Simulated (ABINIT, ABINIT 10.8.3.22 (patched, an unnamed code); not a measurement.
# A GW chain in ABINIT: SrCl2 (Fm-3m)

Wanted: ground state, empty states, screening and self-energy for SrCl2 (Fm-3m).

Main program and level: ABINIT 10.8.3.22 (patched build); PBE and many-body steps on it, plane waves.

## 1. Set-up

It takes space group Fm-3m (No. 225, cubic). Conventional cell: a = 6.977 Å, b = 6.977 Å, c = 6.977 Å, α = 90.00°, β = 90.00°, γ = 90.00°. Nearest to Sr lie 8 Cl at 3.02 Å. Nearest to Cl lie 4 Sr at 3.02 Å. Farther neighbours and most contacts between anions are not listed.

The cell and positions come from the Crystallography Open Database and are kept as given unless a step says otherwise.

## 2. Ground state

This step: ABINIT 10.8.3.22 (patched build); DFT, PBE, plane waves, norm-conserving pseudopotentials.

The ground-state density comes first.

The input, run.abi:

```
acell 3*1.0 Angstrom
rprim 
  -0.000000000000 3.488350000000 3.488350000000
  3.488350000000 0.000000000000 3.488350000000
  3.488350000000 3.488350000000 -0.000000000000
ntypat 2
znucl 38 17
natom 3
typat 1 2 2
xred 
  0.000000000000 0.000000000000 0.000000000000
  0.250000000000 0.250000000000 0.250000000000
  0.750000000000 0.750000000000 0.750000000000
pp_dirpath "pseudos"
pseudos "Sr.upf, Cl.upf"
ecut 28
ngkpt 6 6 6
nshiftk 1
shiftk 0 0 0
kptopt 1
chksymbreak 0
nband 17
occopt 1
tolvrs 1e-10
nstep 60
prtwf 0
optforces 0
optstress 0
indata_prefix "in"
outdata_prefix "out"
tmpdata_prefix "tmp"
```

On the command line:

```console
> abinit run.abi > log
```

Numbers of over 12 decimals in the logs are rounded to 6 here.

The log of the run:

```text
.Version 10.8.3.22 of ABINIT. v10.8.2 released Aug 2026.

 Symmetries : space group Fm -3 m (#225); Bravais cF (face-center cubic)
================================================================================
 Values of the parameters that define the memory need of the present run
     intxc =       0    ionmov =       0      iscf =       7    lmnmax =       6
     lnmax =       6     mgfft =      48  mpssoang =       3    mqgrid =    3001
     natom =       3  nloc_mem =       1    nspden =       1   nspinor =       1
    nsppol =       1      nsym =      48    n1xccc =    2501    ntypat =       2
    occopt =       1   xclevel =       2
-    mband =          17        mffmem =           1         mkmem =          16
       mpw =        4087          nfft =      110592          nkpt =          16
================================================================================
  Rough estimation (10% accuracy) of disk space for files :
================================================================================

--------------------------------------------------------------------------------
------------- Echo of variables that govern the present computation ------------
--------------------------------------------------------------------------------
 -outvars: echo values of preprocessed input variables --------
            acell      1.8897261259E+00  1.8897261259E+00  1.8897261259E+00 Bohr

      chksymbreak           0
             ecut      2.80000000E+01 Hartree
-          fftalg         112

              ixc     -101130
              kpt      0.00000000E+00  0.00000000E+00  0.00000000E+00
                       1.66666667E-01  0.00000000E+00  0.00000000E+00
                       3.33333333E-01  0.00000000E+00  0.00000000E+00
                       5.00000000E-01  0.00000000E+00  0.00000000E+00
                       1.66666667E-01  1.66666667E-01  0.00000000E+00
                       3.33333333E-01  1.66666667E-01  0.00000000E+00
                       5.00000000E-01  1.66666667E-01  0.00000000E+00
                      -3.33333333E-01  1.66666667E-01  0.00000000E+00
                      -1.66666667E-01  1.66666667E-01  0.00000000E+00
   [... 5 further rows ...]
                      -3.33333333E-01  3.33333333E-01  1.66666667E-01
                      -3.33333333E-01  5.00000000E-01  1.66666667E-01
         kptrlatt        6    0    0      0    6    0      0    0    6
          kptrlen      5.59351966E+01
P           mkmem          16
            natom           3
            nband          17
            ngfft          48      48      48
             nkpt          16
            nstep          60
             nsym          48
           ntypat           2
              occ      2.000000  2.000000  2.000000  2.000000  2.000000  2.000000
                       2.000000  2.000000  2.000000  2.000000  2.000000  2.000000
                       0.000000  0.000000  0.000000  0.000000  0.000000
        optforces           0
        optstress           0
            prtwf           0
            rprim     -0.0000000000E+00  3.4883500000E+00  3.4883500000E+00
[...]
spgroup         225

           tolvrs      1.00000000E-10

             xred      0.0000000000E+00  0.0000000000E+00  0.0000000000E+00
[...]
znucl       38.00000   17.00000

================================================================================

 chkinp: Checking input parameters for consistency.

================================================================================
== DATASET  1 ==================================================================
-   mpi_nproc: 1, omp_nthreads: -1 (-1 if OMP is not activated)

--- !DatasetInfo
iteration_state: {dtset: 1, }
dimensions: {natom: 3, nkpt: 16, mband: 17, nsppol: 1, nspinor: 1, nspden: 1, mpw: 4087, }
cutoff_energies: {ecut:  28.0, pawecutdg:  -1.0, }
electrons: {nelect:   2.40000000E+01, charge:   0.00000000E+00, occopt:   1.00000000E+00, tsmear:   1.00000000E-02, }

 Real(R)+Recip(G) space primitive vectors, cartesian coordinates (Bohr,Bohr^-1):
 R(1)=  0.0000000  6.5920261  6.5920261  G(1)= -0.0758492  0.0758492  0.0758492
 R(2)=  6.5920261  0.0000000  6.5920261  G(2)=  0.0758492 -0.0758492  0.0758492
 R(3)=  6.5920261  6.5920261  0.0000000  G(3)=  0.0758492  0.0758492 -0.0758492
 Unit cell volume ucvol=  5.7291047E+02 bohr^3
 Angles (23,13,12)=  6.00000000E+01  6.00000000E+01  6.00000000E+01 degrees

 getcut: wavevector=  0.0000  0.0000  0.0000  ngfft=  48  48  48
         ecut(hartree)=     28.000   => boxcut(ratio)=   2.16154

--- Pseudopotential description ------------------------------------------------
- Sr Generated using ONCVPSP code by D. R. Hamann
- 38.00000  10.00000  171031                  znucl, zion, pspdat
12 -101130 2 -1 1834                          pspcod,pspxc,lmax,lloc,mmax
     nproj     2     2     2
  pspatm : epsatm=   12.84204793
         --- l  ekb(1:nproj) -->
[...]
pspatm: atomic psp has been read  and splines computed

- Cl Generated using ONCVPSP code by D. R. Hamann
- 17.00000   7.00000  171031                  znucl, zion, pspdat
12 -101130 2 -1 1028                          pspcod,pspxc,lmax,lloc,mmax
     nproj     2     2     2
  pspatm : epsatm=    9.12776517
         --- l  ekb(1:nproj) -->
[...]
pspatm: atomic psp has been read  and splines computed

   7.46341878E+02                                ecore*ucvol(ha*bohr**3)
--------------------------------------------------------------------------------

_setup2: Arith. and geom. avg. npw (full set) are    4056.921    4056.900

================================================================================

--- !BeginCycle
iteration_state: {dtset: 1, }
solver: {iscf: 7, nstep: 60, nline: 4, wfoptalg: 0, }
tolerances: {tolvrs: 1.00E-10, }

     iter   Etot(hartree)      deltaE(h)  residm     vres2
 ETOT  1  -67.274732836100    -6.727E+01 3.901E-02 1.042E+02
 ETOT  2  -67.304465238044    -2.973E-02 5.773E-03 1.264E+01
 ETOT  3  -67.306500165254    -2.035E-03 2.280E-03 5.185E-01
 ETOT  4  -67.306519931808    -1.977E-05 1.361E-03 6.038E-02
 ETOT  5  -67.306521191953    -1.260E-06 3.411E-03 4.551E-03
 ETOT  6  -67.306521315693    -1.237E-07 5.230E-04 1.119E-04
 ETOT  7  -67.306521320029    -4.336E-09 4.380E-04 7.238E-07
 ETOT  8  -67.306521320072    -4.263E-11 1.900E-04 1.666E-08
 ETOT  9  -67.306521320069     2.586E-12 8.692E-05 1.686E-10
 ETOT 10  -67.306521320070    -1.251E-12 6.303E-05 1.799E-12

 At SCF step   10       vres2   =  1.80E-12 < tolvrs=  1.00E-10 =>converged.

--- !ResultsGS
iteration_state: {dtset: 1, }
comment   : Summary of ground state results
lattice_vectors:
- [ -0.0000000,   6.5920261,   6.5920261, ]
- [  6.5920261,   0.0000000,   6.5920261, ]
- [  6.5920261,   6.5920261,  -0.0000000, ]
lattice_lengths: [   9.32253,    9.32253,    9.32253, ]
lattice_angles: [ 60.000,  60.000,  60.000, ] # degrees, (23, 13, 12)
lattice_volume:   5.7291047E+02
convergence: {deltae: -1.251E-12, res2:  1.799E-12, residm:  6.303E-05, diffor:  0.000E+00, }
etotal    :  -6.73065213E+01
entropy   :   0.00000000E+00
fermie    :   6.12810147E-02
cartesian_stress_tensor: null
pressure_GPa: null
xred      :
- [  0.0000E+00,   0.0000E+00,   0.0000E+00, Sr]
- [  2.5000E-01,   2.5000E-01,   2.5000E-01, Cl]
- [  7.5000E-01,   7.5000E-01,   7.5000E-01, Cl]
cartesian_forces: null
force_length_stats: {min: null, max: null, mean: null, }

 Integrated electronic density in atomic spheres:
 ------------------------------------------------
 Atom  Sphere_radius  Integrated_density
[...]
2        2.00000          5.12424954
    3        2.00000          5.12424954
================================================================================

 ----iterations are completed or convergence reached----

 Mean square residual over all n,k,spin=   59.474E-08; max=  63.027E-06
 reduced coordinates (array xred) for    3 atoms
       0.000000000000      0.000000000000      0.000000000000
       0.250000000000      0.250000000000      0.250000000000
       0.750000000000      0.750000000000      0.750000000000
 rms dE/dt=  0.0000E+00; max dE/dt=  0.0000E+00; dE/dt below (all hartree)
    1       0.000000000000      0.000000000000      0.000000000000
    2       0.000000000000      0.000000000000      0.000000000000
    3       0.000000000000      0.000000000000      0.000000000000

 cartesian coordinates (angstrom) at end:
    1      0.000000     0.000000     0.000000
    2      1.744175     1.744175     1.744175
    3      5.232525     5.232525     5.232525
 length scales=  1.889726125908  1.889726125908  1.889726125908 bohr
              =  1.000000000000  1.000000000000  1.000000000000 angstroms
 prteigrs : about to open file out_EIG
 Fermi (or HOMO) energy (hartree) =   0.06128   Average Vxc (hartree)=  -0.31029
 Eigenvalues (hartree) for nkpt=  16  k points:
 kpt#   1, nband= 17, wtk=  0.00463, kpt=  0.0000  0.0000  0.0000 (reduced coord)
  -1.14545   -0.48351   -0.48351   -0.48351   -0.42746   -0.39632   -0.01649   -0.01649
  -0.01649    0.04900    0.04900    0.04900    0.25763    0.28575    0.28575    0.39110
   0.39111
 prteigrs : prtvol=0 or 1, do not print more k-points.

--- !EnergyTerms
iteration_state     : {dtset: 1, }
comment             : Components of total free energy in Hartree
kinetic             :  2.03871203322830E+01
hartree             :  1.16834237510161E+01
xc                  : -1.74262113319001E+01
Ewald energy        : -4.69938437862011E+01
psp_core            :  1.30271992188222E+00
local_psp           : -4.57380997932165E+01
non_local_psp       :  9.47836958606615E+00
total_energy        : -6.73065213200702E+01
total_energy_eV     : -1.83150374851379E+03
band_energy         : -6.66586340283661E+00

== END DATASET(S) ==============================================================
================================================================================

 -outvars: echo values of variables after computation  --------
           etotal     -6.7306521320E+01
            nband          17
             nkpt          16
          spgroup         225
 [... the other variables as echoed above ...]

 Calculation completed.
```

The job ended after 33 s (1 MPI rank of Intel Xeon Platinum 8559C (Emerald Rapids), shared host; peak memory 0.1 GiB).

This step gave:

```yaml
total_energy: -1831.5037 eV
gap: 5.343 eV
k_of_the_valence_top: 0.5, 0.5, 0
k_of_the_conduction_bottom: 0, 0, 0
least_direct_gap: 5.512 eV
```

The gap is indirect, with the least direct gap 0.17 eV higher.

[end of part 1 of 3]

[Paths, hosts, dates, memory and timing lines, banners, echoed tables and standing remarks are left out of the program output.]

[Logs are printed without paths, hosts, clocks, repeated set-up lines and the standing remarks that a program may print on its own settings, such as how far it seeks lower states.]

[Runs of the session that timed out or met a known fault of the program may be left out.]

[Hosts, paths, dates, database ids (printed as entryN), source tags and the programs' standing remarks are cut or masked in the printed files.]

[G0W0 gaps are taken among the corrected bands and points alone; a level outside them can change the order at an edge.]

[Where the unnamed code stands beside ABINIT at settings called matched, ABINIT's density can come from a denser mesh and the files from another edition; pairs whose starting gaps differed by over 0.03 eV were left out, so agreement reads better than it is.]
